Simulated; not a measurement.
**GdZnPO: parallel and opposed starts**

Does GdZnPO prefer parallel or opposed moments?

Method: PBEsol with U = 6 eV on Gd f; plane-wave spin-polarised DFT, collinear, default PAW files, self-consistent single point.

Report form: the programs' logs are mostly left out.

In doubt: couplings from runs with rigid moments are approximate, which bears on exchange couplings and what follows from them.

## Step 1: The structure

The structure is trigonal, space group R-3m (No. 166). Conventional cell: a = 3.935 Å, b = 3.935 Å, c = 30.653 Å, α = 90.00°, β = 90.00°, γ = 120.00°. Gd has 4 O at 2.30 to 2.35 Å and 3 P at 3.03 Å nearest. Zn has 4 P at 2.39 to 2.57 Å nearest. Nearest to P lie 4 Zn at 2.39 to 2.57 Å and 3 Gd at 3.03 Å. O has 4 Gd at 2.30 to 2.35 Å nearest. Farther neighbours and most contacts between anions are not listed.

As a file:

```cif
data_structure
_symmetry_space_group_name_H-M 'P 1'
_symmetry_Int_Tables_number 1
_cell_length_a 10.4671
_cell_length_b 10.4671
_cell_length_c 10.4671
_cell_angle_alpha 21.671
_cell_angle_beta 21.671
_cell_angle_gamma 21.671
_cell_volume 137.05
loop_
_atom_site_label
_atom_site_type_symbol
_atom_site_fract_x
_atom_site_fract_y
_atom_site_fract_z
_atom_site_occupancy
Gd1 Gd 0.38038 0.38038 0.38038 1
Gd2 Gd 0.61962 0.61962 0.61962 1
Zn3 Zn 0.80372 0.80372 0.80372 1
Zn4 Zn 0.19628 0.19628 0.19628 1
P5 P 0.11248 0.11248 0.11248 1
P6 P 0.88752 0.88752 0.88752 1
O7 O 0.69471 0.69471 0.69471 1
O8 O 0.30529 0.30529 0.30529 1
```

## Step 2: Order 1, typed as ferro ++

The first start has every moment pointing the same way.

The input, input.yaml:

```yaml
crystal:
  lattice:
    - [1.9677440335, 1.1360775474, 10.2175061798]
    - [-1.9677440335, 1.1360775474, 10.2175061798]
    - [0.0, -2.2721550949, 10.2175061798]
  atoms:
    - { symbol: Gd, position: [0.380382, 0.380382, 0.380382], spin: 7.0 }
    - { symbol: Gd, position: [0.619618, 0.619618, 0.619618], spin: 7.0 }
    - { symbol: Zn, position: [0.803722, 0.803722, 0.803722] }
    - { symbol: Zn, position: [0.196278, 0.196278, 0.196278] }
    - { symbol: P, position: [0.112484, 0.112484, 0.112484] }
    - { symbol: P, position: [0.887516, 0.887516, 0.887516] }
    - { symbol: O, position: [0.694708, 0.694708, 0.694708] }
    - { symbol: O, position: [0.305292, 0.305292, 0.305292] }
magnetization:
  spin_polarized: true
kpoints:
  mp_grid: { grid: [10, 10, 10] }
hamiltonian:
  xc: pbesol
  hubbard: { sites: [{ species: Gd, l: f, u_eff: 6.0 }] }
scf:
  occupations: { method: fermi_dirac, width: 0.1 }
checkpoint:
  write: ground.run
  compress: false
  write_wavefunctions: false
  write_every: 100000
```

On the command line:

```sh
$ dft run input.yaml --threads 4 --pin off --max-ram 8192MiB --backend cpu --events-out ev --progress --plain --runs-dir out
```

Wall time 57 s (4 threads of Arm Neoverse V2, shared host); peak memory 1.7 GiB; 3.6 min of CPU time.

Site moment by atom:

| atom | site moment (μB) |
| --- | --- |
| Gd1 | 6.86 |
| Gd2 | 6.86 |
| Zn3 | 0.00 |
| Zn4 | 0.00 |
| P5 | -0.01 |
| P6 | -0.01 |
| O7 | -0.04 |
| O8 | -0.04 |

The run ends ferromagnetic, with moments up to 6.86 μB.

## Step 3: Run 2 (antiferro q=(0,0,1/2) +−+−)

Wavevectors q are in fractions of the reciprocal vectors of the first cell as typed.

Now an order with opposed moments, at the same cutoff and smearing.

This order needs a doubled cell of 16 atoms.

The input, input.yaml:

```yaml
crystal:
  lattice:
    - [1.9677440335, 1.1360775474, 10.2175061798]
    - [-1.9677440335, 1.1360775474, 10.2175061798]
    - [0.0, -4.5443101898, 20.4350123596]
  atoms:
    - { symbol: Gd, position: [0.380382, 0.380382, 0.190191], spin: 7.0 }
    - { symbol: Gd, position: [0.380382, 0.380382, 0.690191], spin: -7.0 }
    - { symbol: Gd, position: [0.619618, 0.619618, 0.309809], spin: 7.0 }
    - { symbol: Gd, position: [0.619618, 0.619618, 0.809809], spin: -7.0 }
    - { symbol: Zn, position: [0.803722, 0.803722, 0.401861] }
    - { symbol: Zn, position: [0.803722, 0.803722, 0.901861] }
    - { symbol: Zn, position: [0.196278, 0.196278, 0.098139] }
    - { symbol: Zn, position: [0.196278, 0.196278, 0.598139] }
    - { symbol: P, position: [0.112484, 0.112484, 0.056242] }
    - { symbol: P, position: [0.112484, 0.112484, 0.556242] }
    - { symbol: P, position: [0.887516, 0.887516, 0.443758] }
    - { symbol: P, position: [0.887516, 0.887516, 0.943758] }
    - { symbol: O, position: [0.694708, 0.694708, 0.347354] }
    - { symbol: O, position: [0.694708, 0.694708, 0.847354] }
    - { symbol: O, position: [0.305292, 0.305292, 0.152646] }
    - { symbol: O, position: [0.305292, 0.305292, 0.652646] }
magnetization:
  spin_polarized: true
kpoints:
  mp_grid: { grid: [10, 10, 5] }
hamiltonian:
  xc: pbesol
  hubbard: { sites: [{ species: Gd, l: f, u_eff: 6.0 }] }
scf:
  occupations: { method: fermi_dirac, width: 0.1 }
checkpoint:
  write: ground.run
  compress: false
  write_wavefunctions: false
  write_every: 100000
output:
  write_density: true
  write_potential: true
  elf: true
  volumetric_format: npy
```

Elapsed: 5 min, on 4 threads; peak memory 6.2 GiB.

Residual by cycle:

cycle, log10 residual and a bar from the least value:
```
        1        2.0 ##############################
        2        1.4 ##########################
        3        1.0 ########################
        4        0.1 ##################
        5       -0.5 ###############
        6       -1.4 ##########
        7       -2.4 ####
        8       -3.0
```

The run was cut off at its time limit.

After 8 cycles the residual stands at 9.9e-4.

The program's message: “Error: SIGTERM received: cancelled by the caller after 8 completed SCF iterations”

## Step 4: Run 3 (antiferro +−)

The density is converged from the given moments; the state reached depends on that start.

input.yaml, the sections that differ from step 3:

```yaml
crystal:
  lattice:
    - [1.9677440335, 1.1360775474, 10.2175061798]
    - [-1.9677440335, 1.1360775474, 10.2175061798]
    - [0.0, -2.2721550949, 10.2175061798]
  atoms:
    - { symbol: Gd, position: [0.380382, 0.380382, 0.380382], spin: 7.0 }
    - { symbol: Gd, position: [0.619618, 0.619618, 0.619618], spin: -7.0 }
    - { symbol: Zn, position: [0.803722, 0.803722, 0.803722] }
    - { symbol: Zn, position: [0.196278, 0.196278, 0.196278] }
    - { symbol: P, position: [0.112484, 0.112484, 0.112484] }
    - { symbol: P, position: [0.887516, 0.887516, 0.887516] }
    - { symbol: O, position: [0.694708, 0.694708, 0.694708] }
    - { symbol: O, position: [0.305292, 0.305292, 0.305292] }
kpoints:
  mp_grid: { grid: [10, 10, 10] }
# magnetization, hamiltonian, scf, checkpoint: as in step 3
# output: removed
```

The job ended after 83 s (4 threads; peak memory 1.8 GiB; 5.5 min of CPU time).

Site moment by atom:

```csv
atom,site moment (μB)
Gd1,6.86
Gd2,-6.86
Zn3,0.00
Zn4,0.00
P5,-0.01
P6,0.01
O7,-0.02
O8,0.02
```

The run ends antiferromagnetic, with moments up to 6.86 μB, 0.384 meV an atom below the first run in free energy.

## Step 5: Start 4: antiferro q=(0,0,1/2) +−−+

The cell is doubled to 16 atoms to hold this order.

The input, input.yaml:

```yaml
crystal:
  lattice:
    - [1.9677440335, 1.1360775474, 10.2175061798]
    - [-1.9677440335, 1.1360775474, 10.2175061798]
    - [0.0, -4.5443101898, 20.4350123596]
  atoms:
    - { symbol: Gd, position: [0.380382, 0.380382, 0.190191], spin: 7.0 }
    - { symbol: Gd, position: [0.380382, 0.380382, 0.690191], spin: -7.0 }
    - { symbol: Gd, position: [0.619618, 0.619618, 0.309809], spin: -7.0 }
    - { symbol: Gd, position: [0.619618, 0.619618, 0.809809], spin: 7.0 }
    - { symbol: Zn, position: [0.803722, 0.803722, 0.401861] }
    - { symbol: Zn, position: [0.803722, 0.803722, 0.901861] }
    - { symbol: Zn, position: [0.196278, 0.196278, 0.098139] }
    - { symbol: Zn, position: [0.196278, 0.196278, 0.598139] }
    - { symbol: P, position: [0.112484, 0.112484, 0.056242] }
    - { symbol: P, position: [0.112484, 0.112484, 0.556242] }
    - { symbol: P, position: [0.887516, 0.887516, 0.443758] }
    - { symbol: P, position: [0.887516, 0.887516, 0.943758] }
    - { symbol: O, position: [0.694708, 0.694708, 0.347354] }
    - { symbol: O, position: [0.694708, 0.694708, 0.847354] }
    - { symbol: O, position: [0.305292, 0.305292, 0.152646] }
    - { symbol: O, position: [0.305292, 0.305292, 0.652646] }
magnetization:
  spin_polarized: true
kpoints:
  mp_grid: { grid: [10, 10, 5] }
hamiltonian:
  xc: pbesol
  hubbard: { sites: [{ species: Gd, l: f, u_eff: 6.0 }] }
scf:
  occupations: { method: fermi_dirac, width: 0.1 }
checkpoint:
  write: ground.run
  compress: false
  write_wavefunctions: false
  write_every: 100000
```

It took 4.9 min on 4 threads; peak memory 6.1 GiB.

Residual by cycle:

cycle, log10 residual and a bar from the least value:
```
        1        2.0 ##############################
        2        1.4 ##########################
        3        1.0 ########################
        4        0.1 ##################
        5       -0.5 ###############
        6       -1.4 ##########
        7       -2.4 ###
        8       -3.0
```

The run was cut off at its time limit.

After 8 cycles the residual stands at 9.9e-4.

The program's message: “Error: SIGTERM received: cancelled by the caller after 8 completed SCF iterations”

## Step 6: Energies of the orders

Lowest of the starts tried; no proof of the ground state. Ranking, by row:

```csv
typed order,final state,order kept,energy over the lowest (meV an atom),energy (meV a magnetic atom),largest moment (μB),net moment (μB a cell),atoms
antiferro +-,antiferromagnetic,yes,0,0,6.859,0,8
ferro ++,ferromagnetic,yes,0.384,1.535,6.859,14,8
```

## Step 7: What came out

- lowest state found: antiferromagnetic (typed antiferro +−)
- largest site moment in that state: 6.86 μB
- net moment a cell in that state: 0 μB
- next state: ferromagnetic, 1.54 meV a magnetic atom higher

Of the runs that finished, the antiferromagnetic state from the start «antiferro +−» lies lowest, with moments up to 6.86 μB, 1.5 meV a magnetic atom below the next, a ferromagnetic state. The two lowest states lie so close that the mesh, the functional or spin–orbit coupling could swap them. The moments on Gd change by no more than 1 % between the orders, so they keep their size. A coupling run on the lowest state with moments reads a negative rotation (-1.2 meV a cell at q = (0.08, 0.42, -0.17) of its cell, a point of a coarse mesh), so another order, collinear or not, may lie lower; for orders in the ranking the self-consistent energies outweigh this reading. Not in the ranking, since the run did not finish: «antiferro q=(0,0,1/2) +−+−» and «antiferro q=(0,0,1/2) +−−+».

What this leaves open: Only 2 distinct collinear end states were compared; further patterns, canted and longer-period orders are not in the ranking. The cell is a computed entry of a database, at its computed volume; whether it is the phase that this substance takes at low temperature was not checked, so the results belong to this structure alone. The 4f shell is half filled, so it carries no orbital moment to first order.

[Logs and program files are shortened in this print: banners, set-up blocks, solver, clock and traceback lines can be left out without a mark of their own.]

[Logs are printed without paths, hosts, clocks, repeated set-up lines and the standing remarks that a program may print on its own settings, such as how far it seeks lower states.]

[Hosts, paths, dates, database ids (printed as entryN), source tags and the programs' standing remarks are cut or masked in the printed files.]

[Where a cell is said to come from a database of computed structures, the database is the Materials Project.]
